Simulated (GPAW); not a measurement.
# CsI (Fm-3m): G0W0 with GPAW, start to end

Aim: the G0W0 gap of CsI (Fm-3m) on LDA, step by step.

Program: GPAW 26.7.0. Level of theory: LDA and many-body steps on it, plane waves. Results are calculated unless marked as measured.

## Step 1: Starting point

The structure is cubic, space group Fm-3m (No. 225). Conventional cell: a = 7.810 Å, b = 7.810 Å, c = 7.810 Å, α = 90.00°, β = 90.00°, γ = 90.00°. Nearest to Cs lie 6 I at 3.91 Å. Nearest to I lie 6 Cs at 3.91 Å. Farther neighbours and most contacts between anions are not listed.

The cell and positions are those that the Materials Project relaxed with its own functionals (PBE, PBE+U or r2SCAN), kept fixed. This is not the form that CsI usually takes at ambient conditions. Spin-orbit coupling is left out unless a step names it.

## Step 2: Ground state

This step: GPAW 26.7.0; DFT, LDA, plane waves, PAW.

The ground-state density comes first.

Input file run.py:

```python
import json
import numpy as np
from gpaw.mpi import world
from ase import Atoms
from gpaw import GPAW, PW, FermiDirac

atoms = Atoms(['Cs', 'I'],
    cell=[[0.0000000000, 3.9050812520, 3.9050812520],
      [3.9050812520, 0.0000000000, 3.9050812520],
      [3.9050812520, 3.9050812520, 0.0000000000]],
    scaled_positions=[[0.0000000000, 0.0000000000, 0.0000000000],
      [0.5000000000, 0.5000000000, 0.5000000000]],
    pbc=(True, True, True))
calc = GPAW(mode=PW(450),
    xc='LDA',
    kpts={'size': (6, 6, 6), 'gamma': True},
    occupations=FermiDirac(0.001),
    nbands=-7,
    convergence={'density': 1e-6, 'bands': -3},
    maxiter=100,
    txt='gs.txt')
atoms.calc = calc
res = {'energy': atoms.get_potential_energy()}
kpts = calc.get_ibz_k_points()
res['kpts'] = kpts
res['eigenvalues'] = [calc.get_eigenvalues(kpt=k) for k in range(len(kpts))]
res['n_electrons'] = calc.get_number_of_electrons()
calc.write('gs.gpw')

if world.rank == 0:
    with open('result.json', 'w') as f:
        json.dump(res, f, default=lambda x: x.tolist())
```

Run with:

```bash
$ mpirun -n 4 gpaw python run.py
```

Numbers of over 12 decimals in the logs are rounded to 6 here.

Output:

```text
__  _  _
 | _ |_)|_||  |
 |__||  | ||/\| - 26.7.0

Input parameters:
  mode=PW(ecut=450.000000),
  convergence={'density': 1e-06, 'bands': -3},
  kpts=MonkhorstPack(size=(6, 6, 6), gamma=True),
  maxiter=100,
  nbands=-7,
  occupations=Occupations(name='fermi-dirac', width=0.001, fixmagmom=False),
  xc=XC(name='LDA')
  [... matrices ...]
Diagonalizing LCAO Hamiltonian
Converting LCAO to pw mode

                   I

       Cs

Atoms  # Å, Bohr magnetons
|   | symbol |        x |        y |        z |    initial magnetic moments |
| 0 |     Cs | 0.000000 | 0.000000 | 0.000000 | ( 0.0000,  0.0000,  0.0000) |
| 1 |      I | 3.905081 | 3.905081 | 3.905081 | ( 0.0000,  0.0000,  0.0000) |

Unit cell  # Å
| periodic |        x |        y |        z |  lengths |    angles |
|      yes | 0.000000 | 3.905081 | 3.905081 | 5.522619 | 60.000000 |
|      yes | 3.905081 | 0.000000 | 3.905081 | 5.522619 | 60.000000 |
|      yes | 3.905081 | 3.905081 | 0.000000 | 5.522619 | 60.000000 |

Number of symmetries: 48
Symmetry operations  # r_c * U_cc + t_c -> r_c
|    | kind |            matrix            |
|  0 |  σ   |  1, 0, 0,  1, 0,-1,  1,-1, 0 |
|  1 |  C2  |  1, 0, 0,  1,-1, 0,  1, 0,-1 |
|  2 |  E   |  1, 0, 0,  0, 1, 0,  0, 0, 1 |
|  3 |  σ   |  1, 0, 0,  0, 0, 1,  0, 1, 0 |
|  4 |  C4  |  1, 0,-1,  1, 0, 0,  1,-1, 0 |
|  5 |  S6  |  1, 0,-1,  1,-1, 0,  1, 0, 0 |
|  6 |  σ   |  1, 0,-1,  0, 1,-1,  0, 0,-1 |
|  7 |  C3  |  1, 0,-1,  0, 0,-1,  0, 1,-1 |
|  8 |  S6  |  1,-1, 0,  1, 0, 0,  1, 0,-1 |
|  9 |  C4  |  1,-1, 0,  1, 0,-1,  1, 0, 0 |
| 10 |  C3  |  1,-1, 0,  0,-1, 1,  0,-1, 0 |
| 11 |  σ   |  1,-1, 0,  0,-1, 0,  0,-1, 1 |
| 12 |  σ   |  0, 1, 0,  1, 0, 0,  0, 0, 1 |
| 13 |  C4  |  0, 1, 0,  0, 1,-1, -1, 1, 0 |
| 14 |  C3  |  0, 1, 0,  0, 0, 1,  1, 0, 0 |
| 15 |  S6  |  0, 1, 0, -1, 1, 0,  0, 1,-1 |
| 16 |  C2  |  0, 1,-1,  1, 0,-1,  0, 0,-1 |
| 17 |  σ   |  0, 1,-1,  0, 1, 0, -1, 1, 0 |
| 18 |  S4  |  0, 1,-1,  0, 0,-1,  1, 0,-1 |
| 19 |  C4  |  0, 1,-1, -1, 1, 0,  0, 1, 0 |
| 20 |  C3  |  0, 0, 1,  1, 0, 0,  0, 1, 0 |
| 21 |  σ   |  0, 0, 1,  0, 1, 0,  1, 0, 0 |
| 22 |  S6  |  0, 0, 1,  0,-1, 1, -1, 0, 1 |
| 23 |  C4  |  0, 0, 1, -1, 0, 1,  0,-1, 1 |
| 24 |  S4  |  0, 0,-1,  1, 0,-1,  0, 1,-1 |
| 25 |  C3  |  0, 0,-1,  0, 1,-1,  1, 0,-1 |
| 26 |  C2  |  0, 0,-1,  0,-1, 0, -1, 0, 0 |
| 27 |  S6  |  0, 0,-1, -1, 0, 0,  0,-1, 0 |
| 28 |  S4  |  0,-1, 1,  1,-1, 0,  0,-1, 0 |
| 29 |  C4  |  0,-1, 1,  0, 0, 1, -1, 0, 1 |
| 30 |  C2  |  0,-1, 1,  0,-1, 0,  1,-1, 0 |
| 31 |  σ   |  0,-1, 1, -1, 0, 1,  0, 0, 1 |
| 32 |  C3  |  0,-1, 0,  1,-1, 0,  0,-1, 1 |
| 33 |  S6  |  0,-1, 0,  0, 0,-1, -1, 0, 0 |
| 34 |  S4  |  0,-1, 0,  0,-1, 1,  1,-1, 0 |
| 35 |  C2  |  0,-1, 0, -1, 0, 0,  0, 0,-1 |
| 36 |  C2  | -1, 1, 0,  0, 1, 0,  0, 1,-1 |
| 37 |  S6  | -1, 1, 0,  0, 1,-1,  0, 1, 0 |
| 38 |  S4  | -1, 1, 0, -1, 0, 1, -1, 0, 0 |
| 39 |  C3  | -1, 1, 0, -1, 0, 0, -1, 0, 1 |
| 40 |  S6  | -1, 0, 1,  0, 0, 1,  0,-1, 1 |
| 41 |  C2  | -1, 0, 1,  0,-1, 1,  0, 0, 1 |
| 42 |  C3  | -1, 0, 1, -1, 1, 0, -1, 0, 0 |
| 43 |  S4  | -1, 0, 1, -1, 0, 0, -1, 1, 0 |
| 44 |  C2  | -1, 0, 0,  0, 0,-1,  0,-1, 0 |
| 45 |  i   | -1, 0, 0,  0,-1, 0,  0, 0,-1 |
| 46 |  σ   | -1, 0, 0, -1, 1, 0, -1, 0, 1 |
| 47 |  C2  | -1, 0, 0, -1, 0, 1, -1, 1, 0 |

BZ-sampling:
  Number of BZ points: 216
  Number of IBZ points: 16

  Monkhorst-Pack size: [6, 6, 6]
  Monkhorst-Pack shift: [0.083333, 0.083333, 0.083333]

K-points  # in reciprocal-cell coordinates
|     |                                coordinates |     weight |
|   0 | (  0.00000000,   0.00000000,   0.00000000) | 0.00462963 |
|   1 | (  0.16666667,   0.16666667,   0.00000000) | 0.02777778 |
|   2 | (  0.16666667,   0.16666667,   0.16666667) | 0.03703704 |
|   3 | (  0.33333333,   0.16666667,   0.16666667) | 0.05555556 |
|   4 | (  0.33333333,   0.33333333,  -0.33333333) | 0.05555556 |
|   5 | (  0.33333333,   0.33333333,   0.00000000) | 0.02777778 |
|   6 | (  0.33333333,   0.33333333,   0.16666667) | 0.11111111 |
|   7 | (  0.33333333,   0.33333333,   0.33333333) | 0.03703704 |
|   8 | (  0.50000000,   0.33333333,  -0.33333333) | 0.11111111 |
|   9 | (  0.50000000,   0.33333333,  -0.16666667) | 0.05555556 |
| ... |                                            |            |
|  15 | (  0.50000000,   0.50000000,   0.50000000) | 0.01851852 |

Plane wave coefficients: 2637
Cutoff: 450.000000 eV

Spin-components: 1 (collinear spins)
Bands:           15
Projectors:      10
Spin-degeneracy: 2
Datatype:        complex128

  Storage: CPU
  Wave functions: 10_126_080 bytes (2_531_520 per core)
  Projectors: 14_176_512 bytes (3_544_128 per core)
  [... matrices ...]
Parallelization:
  kpt:    4
  domain: 1
  band:   1

Density:
  Valence electrons: 16.0
  Components: 1
  Grid points: [28 28 28]
  Charge: 0.0  # |e|

Potential:
  Grid points: [28 28 28]

species:
  Cs:
    name:    Caesium
    Z:       55.0
    valence: 9
    core:    46
    charge:  0.0  # [|e|]
    compensation charges:
      type: gauss
      rc: 0.33  # [Å]
      lmax: 2
    cutoffs:
      filter: 2.06  # [Å]
      core: 2.51  # [Å]
    projectors
    | kind |    occ | energy [eV] | rcut [Å] |
    |   5s |  2.000 |     -26.872 |    1.164 |
    |   6s |  1.000 |      -2.224 |    1.164 |
    |   5p |  6.000 |     -13.611 |    1.058 |
    |    p |        |      13.601 |    1.058 |
    |    d |        |       0.000 |    1.058 |

    Using partial waves for Cs as LCAO basis

  I:
    name:    Iodine
    Z:       53.0
    valence: 7
    core:    46
    charge:  0.0  # [|e|]
    compensation charges:
      type: gauss
      rc: 0.37  # [Å]
      lmax: 2
    cutoffs:
      filter: 2.06  # [Å]
      core: 2.90  # [Å]
    projectors
    | kind |    occ | energy [eV] | rcut [Å] |
    |   5s |  2.000 |     -17.626 |    1.164 |
    |   5p |  5.000 |      -7.241 |    1.164 |
    |    s |        |       9.585 |    1.164 |
    |    p |        |      19.970 |    1.164 |
    |    d |        |       0.000 |    1.164 |

    Using partial waves for I as LCAO basis

Reference energy: -405017.750494  # eV

eigensolver:
  PPCG
  Converge bands: -3
  niter=2

density mixing:
  MSR1-Mixer
  Pratt-step length: 0.05
  Maximum mixing coefficient: 0.75
  Old densities: 10
  SVD Regularization: 0.005
  Good broyden scale: 1.0
  Trust region scale: 1.0
  Backstep threshold: 4.0
  History deletion threshold: 6.0
  Fourier metric: weight=20.0, sigma=0.015

occupation numbers:
  Fermi-Dirac:
    width: 0.0010  # eV

poisson solver:
  ecut: 3600.000000  # eV

xc functional:
  name: None

Initialization done in: 0.790 s

convergence criteria:
- Maximum integral of absolute [dens]ity change: 1e-06 electrons / valence electron
- Maximum [total energy] change in last 3 cyles: 0.0005 eV / valence electron
- Maximum integral of absolute [eigenst]ate change: 4e-08 eV^2 / valence electron
maximum number of iterations: 100

SCF iterations
|iter     |     time |      energy | eigst |  dens |
|iter:   1|  |   -6.245391 | +1.34 |       |
|iter:   2|  |   -6.209400 | +0.21 | -1.26 |
|iter:   3|  |   -6.028203 | -0.38 | -1.29 |
|iter:   4|  |   -6.024765 | -1.36 | -1.80 |
|iter:   5|  |   -6.024466c| -1.76 | -2.26 |
|iter:   6|  |   -6.024475c| -3.17 | -2.92 |
|iter:   7|  |   -6.024476c| -3.87 | -3.58 |
|iter:   8|  |   -6.024476c| -4.37 | -4.43 |
|iter:   9|  |   -6.024476c| -4.95 | -5.30 |
|iter:  10|  |   -6.024476c| -5.57 | -5.70 |
|iter:  11|  |   -6.024476c| -6.30 | -6.66c|
|iter:  12|  |   -6.024476c| -6.80 | -7.19c|
|iter:  13|  |   -6.024476c| -7.49c| -7.44c|

Converged in 13 steps
SCF loop duration: 3.289 s (0.253 s/step)
Energy contributions relative to reference atoms: (reference = -405017.750494)
  [... matrices ...]
Energy contributions:
  Kinetic:           4.645667
  Coulomb:          -4.920618
  Zero:             -0.055993
  External:          0.000000
  Xc:               -5.693532
  Entropy:          -0.000000
  Spinorbit:         0.000000
  ----------------------------
  Free energy:      -6.024476
  Extrapolated:     -6.024476

dipole moment: (-43.980069, -43.980069, -43.980069)  # |e|*Ang

Fermi level: 1.962
Eigenvalues  # (at kpt = [0.000, 0.000, 0.000])
| band index |      eig [eV] | occ [0-2] |
|          0 |       -19.571 |     2.000 |
|          1 |        -9.884 |     2.000 |
|          2 |        -6.327 |     2.000 |
|          3 |        -6.327 |     2.000 |
|          4 |        -6.327 |     2.000 |
|          5 |         0.392 |     2.000 |
|          6 |         0.392 |     2.000 |
|          7 |         0.392 |     2.000 |
|          8 |         3.934 |     0.000 |
|          9 |         5.880 |     0.000 |
|         10 |         5.880 |     0.000 |
|         11 |         5.880 |     0.000 |
|         12 |         6.489 |     0.000 |
|         13 |         6.489 |     0.000 |
|         14 |         8.869 |     0.000 |

Gap: 3.542 eV
Transition (v -> c):
  (s=0, k=0, n=7, [0.00, 0.00, 0.00]) -> (s=0, k=0, n=8, [0.00, 0.00, 0.00])
No difference between direct/indirect transitions
# Writing to gs.gpw (mode='')
  [... matrices ...]
```

The job ended after 5.6 s (4 MPI ranks of Arm Neoverse V2, shared host; peak memory 0.66 GiB).

This step gave:

| Property | Result |
| --- | --- |
| total energy | -6.024 eV |
| gap | 3.542 eV |
| k of the valence top | 0, 0, 0 |
| k of the conduction bottom | 0, 0, 0 |
| least direct gap | 3.542 eV |

The gap is direct, at Γ.

## Step 3: Empty states on the mesh, 4×4×4 mesh, 410 bands

The sums over transitions need many empty states on a uniform mesh; this step solves for them.

Input file run.py:

```python
import json
import numpy as np
from gpaw.mpi import world
from gpaw import GPAW

calc = GPAW('gs.gpw').fixed_density(kpts={'size': (4, 4, 4), 'gamma': True},
    parallel={'domain': 1, 'band': 1},
    txt='nscf.txt')
calc.diagonalize_full_hamiltonian(nbands=410)
calc.write('full.gpw', mode='all')
res = {}
kpts = calc.get_ibz_k_points()
res['kpts'] = kpts
res['eigenvalues'] = [calc.get_eigenvalues(kpt=k) for k in range(len(kpts))]
res['n_electrons'] = calc.get_number_of_electrons()

if world.rank == 0:
    with open('result.json', 'w') as f:
        json.dump(res, f, default=lambda x: x.tolist())
```

Run with:

```bash
$ mpirun -n 4 gpaw python run.py
```

Output:

```text
Diagonalizing LCAO Hamiltonian
Converting LCAO to pw mode
convergence criteria:
- Maximum integral of absolute [eigenst]ate change: 4e-08 eV^2 / valence electron
maximum number of iterations: 100

SCF iterations
|iter     |     time |      energy | eigst |  dens |
|iter:   1|  |             | +1.38 |       |
|iter:   2|  |             | +0.29 |       |
|iter:   3|  |             | -0.12 |       |
[...]
|iter:  12|  |             | -6.19 |       |
|iter:  13|  |             | -6.87 |       |
|iter:  14|  |             | -7.42c|       |
SCF steps: 14
  __  _  _
 | _ |_)|_||  |
 |__||  | ||/\| - 26.7.0

Input parameters:
  mode=PW(ecut=450.000000),
  convergence={'density': 1e-06, 'bands': -3},
  gpts=array([28, 28, 28]),
  kpts=MonkhorstPack(size=(4, 4, 4), gamma=True),
  maxiter=100,
  nbands=15,
  occupations=Occupations(name='fermi-dirac', width=0.001, fixmagmom=False),
  parallel={'domain': 1, 'band': 1},
  xc=XC(name='LDA')
Matrix size: 2637x2637
# Writing to full.gpw (mode='all')
  [... matrices ...]

timing:  # [seconds]
  Total: 32.057  # ━━━━━━━━━━━━━━━━━━━━━━━━━━━━━━━━━━━━━━━━━━━━━━━━━━━━━━━━━━
```

It took 36 s on 4 MPI ranks; peak memory 2.8 GiB; 2.4 min of CPU time.

This step gave:

| Quantity | Value |
| --- | --- |
| gap | 3.542 eV |
| k of the valence top | 0, 0, 0 |
| k of the conduction bottom | 0, 0, 0 |
| least direct gap | 3.542 eV |
| k points computed | 8 |
| lowest point of the top converged band, above the valence top | 125.6947 eV |

On this mesh the gap is 3.542 eV.

## Step 4: Screening and self-energy, 4×4×4 mesh, 186 bands, screening to 78 eV

Now the one-shot GW correction: screening in the RPA, then the self-energy of the levels asked for.

This step: G0W0 on LDA, plane waves, PAW.

Input file run.py:

```python
import json
import numpy as np
from gpaw.mpi import world
from gpaw.response.g0w0 import G0W0

gw = G0W0('full.gpw',
    filename='gw',
    kpts=[0],
    bands=(6, 10),
    ecut=78,
    nbands=186,
    integrate_gamma='WS',
    ppa=True)
gw.calculate()
res = {mode: {k: v for k, v in r.items() if k != 'sigma_eskwn'}
       for mode, r in gw.all_results.items()}

if world.rank == 0:
    with open('result.json', 'w') as f:
        json.dump(res, f, default=lambda x: x.tolist())
```

Run with:

```bash
$ mpirun -n 4 gpaw python run.py
```

Output:

```text
Using integrator: PointIntegrator
FrequencyGridDescriptor(from 0.000+0.000j to 0.000+27.211j eV, 2 points)
Nonperiodic BCs:  [False False False]
Using integrator: PointIntegrator
FrequencyGridDescriptor(from 0.000+0.000j to 0.000+27.211j eV, 2 points)
Nonperiodic BCs:  [False False False]
  ___  _ _ _
 |   || | | |
 | | || | | |
 |__ ||_____|
 |___|

BZ k-points: Symmetries present (total): 48

  [... matrices ...]
64 k-points: 4 x 4 x 4 Monkhorst-Pack grid + [1/8,1/8,1/8]
8 k-points in the irreducible part of the Brillouin zone
       k-points in crystal coordinates                weights
   0:     0.00000000    0.00000000    0.00000000          1/64
   1:     0.25000000    0.25000000    0.00000000          6/64
   2:     0.25000000    0.25000000    0.25000000          8/64
   3:     0.50000000    0.25000000   -0.25000000          6/64
   4:     0.50000000    0.25000000    0.25000000         12/64
   5:     0.50000000    0.50000000    0.00000000          3/64
   6:     0.50000000    0.50000000    0.25000000         24/64
   7:     0.50000000    0.50000000    0.50000000          4/64

Distributing spins, k-points and bands (1 x 1 x 4) over 4 processes
Number of blocks: 1

Quasi particle states:
k-points (IBZ indices): [0]
Band range: (6, 10)
  [... matrices ...]
Computational parameters:
Plane wave cut-off: 78 eV
Number of bands: 186
Coulomb cutoff: None
Broadening: 0.1 eV

fxc modes: GW
Kernel: RPA
Using Godby-Needs plasmon-pole approximation:
  Fitting energy: i*E0, E0 = 1.000 Hartree
Summing all q:

Calculating screened Coulomb potential
No Coulomb truncation
FrequencyGridDescriptor(from 0.000+0.000j to 0.000+27.211j eV, 2 points)
Removing empty qpoint cache files...

Calculating chi0 body with:
    Ground state adapter containing:
    Number of spins: 1
    Number of kpoints: 64
    Number of irreducible kpoints: 8
    Number of completely occupied states: 8
    Number of partially occupied states: 8
    Occupied states memory: 2.6796875 M / cpu

    Linear response parametrization:
    q_c: [0.0, 0.0, 0.0]
    Number of frequency points: 2
    Planewave cutoff: 78.0
    Number of bands: 186
    Number of planewaves: 169
    Broadening (eta): 1e-06
    comm.size: 4
    kncomm.size: 4
    blockcomm.size: 1

    Memory estimate of potentially large arrays:
        chi0_wGG: 0.871613 M / cpu
Integrating chi0 body.

Symmetries of q_c:
    Direct symmetries (Uq -> q): 48
    Indirect symmetries (TUq -> q): 0
In total 48 allowed symmetries.

  [... matrices ...]
8 groups of equivalent kpoints. 87.5% reduction.

Integral kind: response function
Integrating chi0 head and wings.

Symmetries of q_c:
    Direct symmetries (Uq -> q): 48
    Indirect symmetries (TUq -> q): 0
In total 48 allowed symmetries.

  [... matrices ...]
8 groups of equivalent kpoints. 87.5% reduction.

Integral kind: response function wings

Calculating chi0 body with:
    Ground state adapter containing:
    Number of spins: 1
    Number of kpoints: 64
    Number of irreducible kpoints: 8
    Number of completely occupied states: 8
    Number of partially occupied states: 8
    Occupied states memory: 2.6796875 M / cpu

    Linear response parametrization:
[... the further q-points ...]

Results:
f:      Occupation numbers
eps:     KS-eigenvalues [eV]
vxc:     KS vxc [eV]
exx:     Exact exchange [eV]
sigma:   Self-energies [eV]
dsigma:  Self-energy derivatives
Z:       Renormalization factors
qp:      QP-energies [eV]

k-point 0 (0): (0.000, 0.000, 0.000)                GW
band       f     eps     vxc     exx   sigma  dsigma       Z      qp
                                                                   GW
   6   1.000   0.392 -14.090 -16.989   1.391  -0.224   0.817  -0.840
   7   1.000   0.392 -14.090 -16.989   1.391  -0.224   0.817  -0.840
   8   0.000   3.934  -7.595  -3.806  -2.704  -0.158   0.863   4.871
   9   0.000   5.880  -7.699  -3.516  -2.915  -0.173   0.852   6.960
```

It took 51 s on 4 MPI ranks; peak memory 1.3 GiB.

Numbers from this step:

| Quantity | Value |
| --- | --- |
| G0W0 gap on the points computed | 5.712 eV |
| least direct G0W0 gap on the computed points | 5.712 eV |
| Z at the valence top | 0.8167 |
| Z at the conduction bottom | 0.8632 |
| starting gap on the mesh | 3.542 eV |
| k of the valence top | 0, 0, 0 |
| k of the conduction bottom | 0, 0, 0 |

The gap on the mesh goes from 3.54 eV to 5.71 eV, a correction of +2.17 eV.

Limits: finite bands, cutoff and mesh; no spin-orbit coupling. v1 is the top filled band, c1 the lowest empty one. The levels before and after the correction (eV, zero at the valence-band top of each column):

```
           conduction bottom  valence top
Kohn-Sham               3.54         0.00
     G0W0               5.71         0.00
```

|  | level | energy (eV) |
| --- | --- | --- |
| Kohn-Sham | Γ v2-v1 | 0.000 |
| Kohn-Sham | Γ c1 | 3.542 |
| Kohn-Sham | Γ c2 | 5.488 |
| G0W0 | Γ v2-v1 | 0.000 |
| G0W0 | Γ c1 | 5.712 |
| G0W0 | Γ c2 | 7.801 |

## Step 5: Where the time went

Times are wall times on 4 MPI ranks of Arm Neoverse V2, shared host, good to a factor of about two.

```csv
step,time,share,memory (GiB)
ground state,5.6 s,6 %,0.66
empty states on the mesh,36 s,39 %,2.8
screening and self-energy,51 s,55 %,1.3
```

## Step 6: Outcome

```yaml
lda_gap: 3.54 eV, direct
g0w0_gap_on_the_mesh: 5.71 eV
gw_settings: 4×4×4 mesh, 186 bands, screening to 78 eV, Godby-Needs plasmon pole
known_limits: not at the basis limit; no spin-orbit coupling
```

What this shows: G0W0 moves the gap on the mesh from 3.54 eV to 5.71 eV (+2.17 eV), with Z of 0.82 and 0.86 at the edges. Only 1 of the mesh's irreducible points was corrected, so a valley elsewhere could overtake. Bands and cutoff are finite, so the gap is not at the basis limit. The miss can reach some tenths of an eV and take either sign; the mesh is an error of its own. These stock PAW sets were not made for GW; the filled d or f shell of I lies in the frozen core, which bears on start and correction. In the G0W0 run levels were corrected at 1 k point alone, so a gap called «on the mesh» is the least over those, and an edge elsewhere would be missed. The many-body steps are scalar-relativistic: spin-orbit coupling is not in them.

[Paths, hosts, dates, memory and timing lines, banners, echoed tables and standing remarks are left out of the program output.]

[Logs are printed without paths, hosts, clocks, repeated set-up lines and the standing remarks that a program may print on its own settings, such as how far it seeks lower states.]

[Runs of the session that timed out or met a known fault of the program may be left out.]

[Hosts, paths, dates, database ids (printed as entryN), source tags and the programs' standing remarks are cut or masked in the printed files.]
